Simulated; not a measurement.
# Fe4N (Pm-3m): from the cell to its phonons, part 3 of 3

How does Fe4N (Pm-3m) vibrate, and is this structure a minimum?

DFT PBEsol, scalar-relativistic, plane waves, PAW; PAW set soft_1.

So far, magnetization (μB): step 2 (a magnetic order at the starting cell, 5 atoms) 7.00; step 8 (relaxation) 7.69; step 9 (relaxing to small forces for the phonons) 7.79. The relaxed cell has a = 3.691 Å (conventional setting).

**10. Modes at Γ**

The zone centre is the only wavevector solved here; it holds the modes that light can see, as far as symmetry allows. No field response is asked, since the mesh shows no gap.

The input, input.yaml:

```yaml
crystal:
  lattice:
    - [3.6907903408, 0.0, 0.0]
    - [0.0, 3.6907903408, 0.0]
    - [0.0, 0.0, 3.6907903408]
  atoms:
    - { symbol: Fe, position: [0.0, 0.5, 0.5], spin: 1.66 }
    - { symbol: Fe, position: [0.5, 0.5, 0.0], spin: 1.66 }
    - { symbol: Fe, position: [0.5, 0.0, 0.5], spin: 1.66 }
    - { symbol: Fe, position: [0.0, 0.0, 0.0], spin: 3.27 }
    - { symbol: "N", position: [0.5, 0.5, 0.5] }
kpoints:
  mp_grid: { grid: [12, 12, 12] }
hamiltonian:
  xc: pbesol
  pseudopotentials: { kind: paw, paw: { folder: soft_1 }, xc_functional: pbe }
scf:
  occupations: { method: gaussian, width: 0.15 }
output:
  eigenvalues: true
  populations: true
magnetization:
  spin_polarized: true
phonons:
  method: dfpt
```

Command:

```bash
$ dft run input.yaml --threads 4 --pin off --max-ram 10240MiB --backend cpu --events-out ev --progress --plain --runs-dir out
```

Numbers of over 12 decimals in the logs are rounded to 6 here.

Output:

```text
zone centre: on kpoints.mp_grid the ground state, and the responses unless they are solved on pairs of k-points, stand on 343 of the mesh's 1728 k-points, reduced under 8 symmetry operations, with k and −k counted as one. Each operation leaves every solved displacement unchanged or reverses it
[...]
Crystal: 5 atoms, lattice volume = 50.276 Å³
Basis set: ecut = 420 eV, 1021 PW (Γ), exchange–correlation on 50×50×50 points (8 copies of the dense FFT grid, shifted against one another)
Bands: 47, of which v1, the nominal top of the filled ones, is band 35 counted from 1 (34 counted from 0)
Symmetry: 48 space group operations
[...]
k-points: 84 of 1728
[...]
Starting moments: Σ|m| = 8.25 μB on 4 of 5 sites
[...]
SCF 1 converged in 14 iterations: F = -18174.407777 eV  dr2 = 1.18e-8
[...]
a single point of the input's cell can leave the moments in the input for a lower state (scf.lower_state_search): this run first made a single point of its cell. This run's own SCFs start from the density of the state that the single point found, with the moments in the input. The single point stayed on the moments in the input.
k-points: 343 of 1728 (irreducible under 8 space group operations)
[...]
Stability of the state it starts from, as read at its close in the collinear treatment: not read negative (Ritz values of 1 − χ₀K, real part plus size of imaginary part, from 0.46 to 1.2, by its mixing steps under the symmetry group of the SCF that read it); its run was given moments
[...]
SCF iter  12: F=-18174.407777 eV  HF=-18174.407777 eV  |F-HF|=3.64e-12  |Δ(HF+E_count)|=  3.64e-12  Δρ=3.84e-8 (↑7.12e-9 ↓3.84e-8)  dr2=1.14e-12  dr2_m=1.52e-13  M=7.786 μB ∫|m|=8.092 μB  ethr=1.00e-12  ⟨swp⟩=3.4  Hψ=113026  notcnv=0
SCF 2 converged in 12 iterations: F = -18174.407777 eV  dr2 = 1.14e-12
DFPT response loops at Γ: preconditioner auto → Kerker (q_TF=auto, 2.876 Å⁻¹) (partly filled bands, converged f_vac=0.000); β = 1.00, the filter's whole step (`scf.mixing.beta` (0.30) is not read by the response loops under this deck's `scf.mixing.preconditioner`; to damp them name `kerker` or `kerker_dos`, under which they read `scf.mixing.beta`, and type it under 1.00, their step now; both keys bind the ground state too); Broyden in place of MSR1
SCF converged after 12 iterations
Magnetization: 7.7860 μB (38.3930 up, 30.6070 down)
Absolute magnetization: 8.0925 μB (∫|ρ↑−ρ↓|, with the PAW one-centre terms)
[...]
Per-site moments (μB) at R_I (Å): [(1.507065, 0.76122550779), (1.507065, 0.76122550779), (1.507065, 0.76122550779), (2.969600, 1.076535), (-0.00760627, 0.76122550779)]
Free energy (F): -18174.407777 eV
[...]
Internal energy: -18174.338042 eV  (E = F + TS)
E sigma→0 (E₀):  -18174.372910 eV
Entropy (-TS):   -0.069735 eV (-13.947 meV/atom)
Fermi energy:    18.389817 eV
[...]
--- Band table (eV; the first three rows and the last of 686) ---
  k-point 0 ↑: bands = [... 31 lower, 17.4626, 17.4626, 18.0311, 18.0311, 18.0311, 18.0860, 18.0860, 18.0860, ... 8 higher]
  k-point 1 ↑: bands = [... 31 lower, 17.4458, 17.4706, 17.9992, 17.9992, 18.0311, 18.0311, 18.0312, 18.0822, ... 8 higher]
  k-point 2 ↑: bands = [... 31 lower, 17.3971, 17.4562, 17.7730, 17.7730, 17.9842, 18.0314, 18.0318, 18.0318, ... 8 higher]
  k-point 342 ↓: bands = [... 31 lower, 18.0358, 19.7113, 19.7113, 19.7113, 19.8589, 19.8589, 19.8589, 20.2781, ... 8 higher]
--- Phonons (Γ-DFPT): 4 representative perturbations + reference, on 343 of 1728 k-points (Σ response iterations 12) ---
  k mesh reduced under 8 symmetry operations, with k and −k counted as one. Each operation leaves every solved displacement unchanged or reverses it
  ASR residual: 3.349e-5 → 0.000e0 eV/Å²; symmetrization residual: 2.095e-6 eV/Å²
  ASR residual per site (eV/Å²): 8.28e-6 8.28e-6 8.28e-6 3.35e-5 2.70e-5
  Γ frequencies (cm⁻¹): 0.00 0.00 0.00 144.88 144.88 144.88 189.70 189.70 189.70 229.43 229.43 229.43 598.82 598.82 598.82
  non-analytic LO–TO correction: not included (Born effective charges unavailable; polar crystals: no LO–TO splitting at Γ)
--- Löwdin populations: 5 sites ---
  site symbol       q [e]    m [muB]
     0     Fe     15.6283     1.6476
     1     Fe     15.6283     1.6476
     2     Fe     15.6283     1.6476
     3     Fe     15.5962     3.0268
     4      N      5.6952    -0.0093
  spilling = 0.011939 (of n_electrons = 69.000000)
```

It took 3.5 min on 4 threads of Arm Neoverse V2, shared host; peak memory 4 GiB.

This step gave:

```yaml
sum_rule_residual_before_enforcement: 3.35e-5 eV/Å²
point_group: m-3m
highest_optical_mode_at_the_zone_centre_no_lo_to_term: 598.8 cm⁻¹
lowest_optical_zone_centre_mode: 144.9 cm⁻¹
```

Patterns of degenerate modes are one choice out of their space. The modes at Γ (shares of kinetic energy by element, %):

| mode | frequency (cm⁻¹) | symmetry | Fe % | N % |
| --- | --- | --- | --- | --- |
| 1 | 0.0 | acoustic | 94 | 6 |
| 2 | 0.0 | acoustic | 94 | 6 |
| 3 | 0.0 | acoustic | 94 | 6 |
| 4 | 144.9 | T2u | 100 | 0 |
| 5 | 144.9 | T2u | 100 | 0 |
| 6 | 144.9 | T2u | 100 | 0 |
| 7 | 189.7 | T1u | 99 | 1 |
| 8 | 189.7 | T1u | 99 | 1 |
| 9 | 189.7 | T1u | 99 | 1 |
| 10 | 229.4 | T1u | 79 | 21 |
| 11 | 229.4 | T1u | 79 | 21 |
| 12 | 229.4 | T1u | 79 | 21 |
| 13 | 598.8 | T1u | 28 | 72 |
| 14 | 598.8 | T1u | 28 | 72 |
| 15 | 598.8 | T1u | 28 | 72 |

Displacements in mode 6 (144.9 cm⁻¹), the largest set to 1:
```
Fe1  0.00  0.09 -1.00
Fe2 -0.08 -0.09  0.00
Fe3  0.08  0.00  1.00
Fe4  0.00  0.00  0.00
N5   0.00  0.00  0.00
```

Displacements in mode 7 (189.7 cm⁻¹), the largest set to 1:
```
Fe1 -0.03 -0.23 -0.33
Fe2 -0.03 -0.23 -0.29
Fe3 -0.03 -0.20 -0.33
Fe4  0.10  0.71  1.00
N5  -0.02 -0.13 -0.19
```

Before it was imposed, the acoustic sum rule was missed by 3.3e-5 eV/Å². Small misses are needed for a sound result but don't prove that mesh and cutoff are converged. The lowest optical mode is real, 145 cm⁻¹.

**11. Another isotope, element Fe, natural mass 55.845 amu**

An isotope changes the mass and not the force constants, so no new electronic calculation is needed; the shifts show which modes move this element.

The same force constants with the mass of Fe changed from 55.845 to 53.940 u (phonopy, no LO-TO term). Both lists are sorted by frequency; levels can cross, so a row need not hold one and the same mode. Modes under 3 cm⁻¹ are left out. Isotope shifts, by row:

| q | rank | natural mass (cm⁻¹) | changed mass (cm⁻¹) |
| --- | --- | --- | --- |
| 0 0 0 | 4 | 144.9 | 147.4 |
| 0 0 0 | 5 | 144.9 | 147.4 |
| 0 0 0 | 6 | 144.9 | 147.4 |
| 0 0 0 | 7 | 189.7 | 193 |
| 0 0 0 | 8 | 189.7 | 193 |
| 0 0 0 | 9 | 189.7 | 193 |
| 0 0 0 | 10 | 229.4 | 232.6 |
| 0 0 0 | 11 | 229.4 | 232.6 |
| 0 0 0 | 12 | 229.4 | 232.6 |
| 0 0 0 | 13 | 598.8 | 601.8 |
| 0 0 0 | 14 | 598.8 | 601.8 |
| 0 0 0 | 15 | 598.8 | 601.8 |

A mode of this element alone would shift by +1.75 %. The highest zone-centre frequency without the field goes from 598.8 to 601.8 cm⁻¹ (+0.5 %). The product of the frequency ratios over all optical modes at Γ is 1.173; the product rule, (m/m′)^(3k/2) (M′/M)^(3/2) with k = 4 such atoms and M the mass of the cell, gives 1.173.

**12. Another isotope, element N, natural mass 14.007 amu**

The same for N, from 14.01 to 15.00 u.

A mode of this element alone would shift by -3.37 %. The highest zone-centre frequency without the field goes from 598.8 to 584.4 cm⁻¹ (-2.4 %). The product of the frequency ratios over all optical modes at Γ is 0.908; the product rule, (m/m′)^(3k/2) (M′/M)^(3/2) with k = 1 such atoms and M the mass of the cell, gives 0.908.

**13. Outcome**

```yaml
space_group_after_relaxation_within_0p01_a: Pm-3m
volume_per_atom: 10.1 Å³
electronic_character: no gap on this mesh
highest_optical_mode_at_the_zone_centre_no_lo_to_term: 599 cm⁻¹
lowest_optical_zone_centre_mode: 145 cm⁻¹
imaginary_modes_at_gamma_the_only_wavevector_solved: none
net_magnetic_moment_of_the_cell_as_run: 7.79 μB
```

The structure is stable against zone-centre distortions, since no mode there is imaginary; other wavevectors were not solved, so zone-boundary instabilities are untested. The optical modes at Γ span 145 to 599 cm⁻¹. No dispersion was computed. The highest mode in this list at Γ, 598.8 cm⁻¹, is mostly motion of N (72 % of the kinetic energy). The magnetic state is the one that the run reached from its starting moments; a lower one was not ruled out. With no gap, or one that is small against the smearing, the frequencies hang on the k mesh and the smearing, most of all near Kohn anomalies. The PAW files were made for PBE and serve the other functionals too. These are harmonic frequencies at zero temperature: anharmonic shifts, linewidths and thermal expansion are left out.

[Logs are printed without paths, hosts, clocks, repeated set-up lines and the standing remarks that a program may print on its own settings, such as how far it seeks lower states.]

[Hosts, paths, dates, database ids (printed as entryN), source tags and the programs' standing remarks are cut or masked in the printed files.]
